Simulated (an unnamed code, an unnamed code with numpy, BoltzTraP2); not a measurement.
# NaCl: gap and masses at several levels of theory, part 2 of 2

Which level of theory is worth its cost for the band edges of NaCl?

unnamed code; DFT PBE, scalar-relativistic, plane waves, PAW (the session's first sound run).

So far, gap on the ground-state mesh (eV): step 2 (the cell as tabulated, PBE) 5.15; step 6 (self-consistent run, PBEsol) 4.97; step 7 (curvature at the band edges, PBEsol) 4.97; step 8 (ground state, r2SCAN) 5.94; step 9 (effective masses, r2SCAN) 5.94.

The database entry behind the starting cell differs from later determinations by our own check (an axis about 0.4 % short against later determinations), so it need not match the best structure at ambient conditions.

## 10. Ground state, PBE with spin–orbit coupling

This step: DFT PBE, spin-orbit coupling, plane waves, PAW (unnamed code).

The input, input.yaml:

```yaml
crystal:
  lattice:
    - [0.0, 2.81, 2.81]
    - [2.81, 0.0, 2.81]
    - [2.81, 2.81, 0.0]
  atoms:
    - { symbol: Na, position: [0.0, 0.0, 0.0] }
    - { symbol: Cl, position: [0.5, 0.5, 0.5] }
kpoints:
  mp_grid: { grid: [8, 8, 8] }
hamiltonian:
  xc: pbe
  pseudopotentials: { kind: paw_fr }
scf:
  occupations: { method: gaussian, width: 0.01 }
output:
  forces: true
  stress: true
  eigenvalues: true
  populations: true
magnetization:
  noncollinear: true
  spin_orbit: true
```

The run is started by

```bash
dft run input.yaml --threads 4 --pin off --max-ram 9216MiB --backend cpu --events-out ev --progress --plain --runs-dir out
```

Numbers of over 12 decimals in the logs are rounded to 6 here.

The log of the run:

```text
[...]
non-collinear run that drives no moment, with spin-orbit: no starting moment large enough to seed its density (crystal.atoms[].spin), no starting occupations that ask for one, no magnetisation constraint and no magnetic field, so the semilocal B_xc is pinned to zero
Crystal: 2 atoms, lattice volume = 44.376 Å³
[...]
k-point 2: bands = [... 12 lower, 1.0088, 1.0088, 1.0891, 1.0891, 7.8094, 7.8094, 11.1866, 11.1866, ... 4 higher]
  k-point 28: bands = [... 12 lower, 0.0124, 0.0124, 0.4261, 0.4261, 10.0272, 10.0272, 10.8745, 10.8745, ... 4 higher]
--- Löwdin populations: 2 sites ---
  site symbol       q [e]
     0     Na      8.3003
     1     Cl      7.6634
  spilling = 0.002270 (of n_electrons = 16.000000)
[key lines of the parts left out:]
SCF converged after 7 iterations
Magnetization: |M| = 0.0000 μB,  M = (+0.0000, +0.0000, +0.0000) μB
Free energy (F): -2569.581306 eV
Fermi energy:    3.782005 eV
P = ⅓ Tr σ = 1.0443 GPa (10.443 kbar)
```

Elapsed: 1.7 s, on 4 threads of Arm Neoverse V2, shared host; peak memory 0.42 GiB; 6.1 s of CPU time.

This step gave:

```yaml
free_energy: -2569.5813 eV
pressure: 1.044 GPa
energy_per_atom: -1284.7907 eV
gap_on_the_ground_state_mesh: 5.106 eV
direct_gap_on_the_ground_state_mesh: 5.106 eV
```

Between step 4 and this run (PBE spin-orbit) the value for the gap on the ground-state mesh moves from 4.73 eV to 5.11 eV.

## 11. Effective masses, PBE with spin–orbit coupling

input.yaml, the sections that differ from step 10:

```yaml
scf:
  occupations: { method: gaussian, width: 0.01 }
  n_extra_bands: 16
output:
  eigenvalues: true
  eigenstates:
    kpoints:
      - [0.0, 0.0, 0.0]
      - [0.0, 0.003577803, 0.003577803]
      - [0.003577803, 0.0, 0.003577803]
      - [0.003577803, 0.003577803, 0.0]
      - [0.002529889, 0.002529889, 0.005059778]
      - [-0.002529889, 0.002529889, 0.0]
      - [0.002529889, 0.005059778, 0.002529889]
      - [-0.002529889, 0.0, 0.002529889]
      [... 98 more points cut here ...]
checkpoint:
  read: start.run
  write: ck
  compress: false
  write_wavefunctions: false
  write_every: 100000
# crystal, kpoints, hamiltonian, magnetization: as in step 10
```

The log of the run:

```text
[...]
Crystal: 2 atoms, lattice volume = 44.376 Å³
Basis set: ecut = 420 eV, 893 PW (Γ)
Bands: 32, of which v1, the nominal top of the filled ones, is band 16 counted from 1 (15 counted from 0)
Symmetry: 48 space group operations + 48 with time reversal
[...]
k-points: 29 of 512
[...]
k-point 0: bands = [... 12 lower, 1.2289, 1.2289, 1.2289, 1.2289, 6.3353, 6.3353, 12.2291, 12.2291, ... 12 higher]
  k-point 1: bands = [... 12 lower, 1.1132, 1.1132, 1.1871, 1.1871, 6.8351, 6.8351, 11.7128, 11.7128, ... 12 higher]
  k-point 2: bands = [... 12 lower, 1.0089, 1.0089, 1.0893, 1.0893, 7.8095, 7.8095, 11.1867, 11.1867, ... 12 higher]
  k-point 28: bands = [... 12 lower, 0.0126, 0.0126, 0.4262, 0.4262, 10.0274, 10.0274, 10.8746, 10.8746, ... 12 higher]
[key lines of the parts left out:]
SCF converged after 3 iterations
Magnetization: |M| = 0.0000 μB,  M = (+0.0000, +0.0000, +0.0000) μB
Free energy (F): -2569.581284 eV
Fermi energy:    3.782111 eV
```

It took 7.5 s on 4 threads; peak memory 0.41 GiB.

This step gave:

```
energy per atom                 : -1284.7906 eV
gap                             : 5.106 eV
valence splittings              : 0.1281 eV below the top, at the valence-band maximum
split-off energy at Γ           : 0.1281 eV
least direct gap at the extrema : 5.106 eV
```

Principal masses from central differences at 0.008 and 0.03 1/Å; none where several bands meet, where no mass tensor could be fitted or where the gap at the point is too small for a parabola. Band extrema:

```tsv
band	point	k1	k2	k3	valleys in the zone	degeneracy	E - E_VBM (eV)	direct gap there (eV)	m1 (m_e)	m2 (m_e)	m3 (m_e)	DOS mass of one valley (m_e)	conductivity mass (m_e)	non-parabolicity (1/eV)
conduction	Γ	0	0	0	1	2	5.106	5.106	0.398	0.398	0.398	0.398	0.398	-
valence	Γ	0	0	0	1	4	0	5.106	-	-	-	-	-	-
```

The gap goes from 5.15 eV at the first level to 5.11 eV, with spin–orbit coupling as the only change.

## 12. Ground state, r2SCAN with spin–orbit coupling

The same cell under r2SCAN with spin–orbit coupling, with the cutoff that its files recommend.

This step: DFT r2SCAN, spin-orbit coupling, plane waves, PAW (unnamed code).

input.yaml, the sections that differ from step 11:

```yaml
hamiltonian:
  xc: r2scan
  pseudopotentials: { kind: paw_fr }
scf:
  occupations: { method: gaussian, width: 0.01 }
output:
  forces: true
  stress: true
  eigenvalues: true
  populations: true
# crystal, kpoints, magnetization: as in step 11
# checkpoint: removed
```

The log of the run:

```text
[...]
Crystal: 2 atoms, lattice volume = 44.376 Å³
Basis set: ecut = 500 eV, 1139 PW (Γ), exchange–correlation on 120×120×120 points (64 copies of the dense FFT grid, shifted against one another)
Bands: 24, of which v1, the nominal top of the filled ones, is band 16 counted from 1 (15 counted from 0)
[...]
k-point 2: bands = [... 12 lower, 0.5781, 0.5781, 0.6566, 0.6566, 8.1573, 8.1573, 11.4734, 11.4734, ... 4 higher]
  k-point 28: bands = [... 12 lower, -0.4350, -0.4350, -0.0035, -0.0035, 10.4981, 10.4981, 11.1348, 11.1348, ... 4 higher]
--- Löwdin populations: 2 sites ---
  site symbol       q [e]
     0     Na      8.2879
     1     Cl      7.6763
  spilling = 0.002237 (of n_electrons = 16.000000)
[key lines of the parts left out:]
SCF converged after 7 iterations
Magnetization: |M| = 0.0000 μB,  M = (+0.0000, +0.0000, +0.0000) μB
Free energy (F): -2575.904284 eV
Fermi energy:    3.751089 eV
P = ⅓ Tr σ = -0.1740 GPa (-1.740 kbar)
```

It took 3.9 s on 4 threads; peak memory 0.55 GiB; 14 s of CPU time.

This step gave:

```
free energy                         : -2575.9043 eV
pressure                            : -0.1740 GPa
energy per atom                     : -1287.9521 eV
gap on the ground-state mesh        : 5.901 eV
direct gap on the ground-state mesh : 5.901 eV
```

Against step 10 (now r2SCAN spin-orbit and cutoff 500 eV), the gap on the ground-state mesh goes from 5.11 to 5.90 eV. The first move goes the expected way: in the generalised Kohn-Sham scheme the meta-GGA's τ-dependent potential widens gaps.

## 13. Curvature at the band edges, r2SCAN with spin–orbit coupling

Against step 11, at the same geometry, the functional and the cutoff change.

input.yaml, the sections that differ from step 12:

```yaml
scf:
  occupations: { method: gaussian, width: 0.01 }
  n_extra_bands: 16
output:
  eigenvalues: true
  eigenstates:
    kpoints:
      - [0.0, 0.0, 0.0]
      - [0.0, 0.003577803, 0.003577803]
      - [0.003577803, 0.0, 0.003577803]
      - [0.003577803, 0.003577803, 0.0]
      - [0.002529889, 0.002529889, 0.005059778]
      - [-0.002529889, 0.002529889, 0.0]
      - [0.002529889, 0.005059778, 0.002529889]
      - [-0.002529889, 0.0, 0.002529889]
      [... 98 more points cut here ...]
checkpoint:
  read: start.run
  write: ck
  compress: false
  write_wavefunctions: false
  write_every: 100000
# crystal, kpoints, hamiltonian, magnetization: as in step 12
```

The log of the run:

```text
[...]
Crystal: 2 atoms, lattice volume = 44.376 Å³
Basis set: ecut = 500 eV, 1139 PW (Γ), exchange–correlation on 120×120×120 points (64 copies of the dense FFT grid, shifted against one another)
Bands: 32, of which v1, the nominal top of the filled ones, is band 16 counted from 1 (15 counted from 0)
Symmetry: 48 space group operations + 48 with time reversal
[...]
k-point 0: bands = [... 12 lower, 0.8006, 0.8006, 0.8006, 0.8006, 6.7016, 6.7016, 12.4911, 12.4911, ... 12 higher]
  k-point 1: bands = [... 12 lower, 0.6855, 0.6855, 0.7574, 0.7574, 7.1974, 7.1974, 11.9618, 11.9618, ... 12 higher]
  k-point 2: bands = [... 12 lower, 0.5781, 0.5781, 0.6566, 0.6566, 8.1573, 8.1573, 11.4734, 11.4734, ... 12 higher]
  k-point 28: bands = [... 12 lower, -0.4350, -0.4350, -0.0035, -0.0035, 10.4980, 10.4980, 11.1348, 11.1348, ... 12 higher]
[key lines of the parts left out:]
SCF converged after 2 iterations
Magnetization: |M| = 0.0000 μB,  M = (+0.0000, +0.0000, +0.0000) μB
Free energy (F): -2575.904284 eV
Fermi energy:    3.751087 eV
```

The job ended after 12 s (4 threads; peak memory 0.54 GiB; 49 s of CPU time).

Numbers from this step:

- gap: 5.901 eV
- valence splittings: 0.1251 eV below the top, at the valence-band maximum
- split-off energy at Γ: 0.1251 eV
- least direct gap at the extrema: 5.901 eV

Principal masses from central differences at 0.008 and 0.03 1/Å; none where several bands meet, where no mass tensor could be fitted or where the gap at the point is too small for a parabola. Band extrema:

```tsv
band	point	k1	k2	k3	valleys in the zone	degeneracy	E - E_VBM (eV)	direct gap there (eV)	m1 (m_e)	m2 (m_e)	m3 (m_e)	DOS mass of one valley (m_e)	conductivity mass (m_e)	non-parabolicity (1/eV)
conduction	Γ	0	0	0	1	2	5.901	5.901	0.404	0.404	0.404	0.404	0.404	-
valence	Γ	0	0	0	1	4	0	5.901	-	-	-	-	-	-
```

The gap goes from 5.15 eV at the first level to 5.90 eV.

## 14. The levels side by side

This step: a comparison of the levels above (unnamed code with numpy post-processing).

Conductivity masses. Electrons: from the curvature at the edge. Holes: thermal values at 300 K, over all valleys and branches. CPU times add up the ground-state, band and mass runs of each level on shared hosts; where the first level's ground state is a relaxation, they do not compare like with like.

```tsv
level	gap (eV)	VBM	CBM	electron conductivity mass (mₑ)	hole conductivity mass (mₑ)	CPU (s)
PBE, PAW	5.149	Γ	Γ	0.398	3.11	10
LDA, PAW	4.732	Γ	Γ	0.378	2.94	9
PBEsol, PAW	4.975	Γ	Γ	0.389	3.02	9
r2SCAN, PAW	5.942	Γ	Γ	0.404	3.05	17
PBE, spin-orbit coupling, PAW	5.106	Γ	Γ	0.398	3.51	79
r2SCAN, spin-orbit coupling, PAW	5.901	Γ	Γ	0.404	3.42	136
```

## 15. Results

```
PBE, PAW                         : gap 5.15 eV, Γ to Γ, electron conductivity mass 0.398 mₑ
LDA, PAW                         : gap 4.73 eV, Γ to Γ, electron conductivity mass 0.378 mₑ
PBEsol, PAW                      : gap 4.97 eV, Γ to Γ, electron conductivity mass 0.389 mₑ
r2SCAN, PAW                      : gap 5.94 eV, Γ to Γ, electron conductivity mass 0.404 mₑ
PBE, spin-orbit coupling, PAW    : gap 5.11 eV, Γ to Γ, electron conductivity mass 0.398 mₑ
r2SCAN, spin-orbit coupling, PAW : gap 5.90 eV, Γ to Γ, electron conductivity mass 0.404 mₑ
```

The electron mass moves less than the gap (0.38 to 0.40 mₑ), so the choice among these levels matters little for it. At the common cell the levels leave pressures from -2.2 to 1.0 GPa; each relaxed on its own would give another gap. Spin–orbit coupling changes the gap by -0.04 eV. Every level here is semilocal, and such functionals tend to give gaps that are too small, so their spread is no measure of the error. All levels share one cell, so the differences come from the level of theory, with the cutoffs and files that go with it.

[Launcher and loader lines and one remark on files are left out of these logs.]

[Logs are printed without paths, hosts, clocks, repeated set-up lines and the standing remarks that a program may print on its own settings, such as how far it seeks lower states.]

[Hosts, paths, dates, database ids (printed as entryN), source tags and the programs' standing remarks are cut or masked in the printed files.]
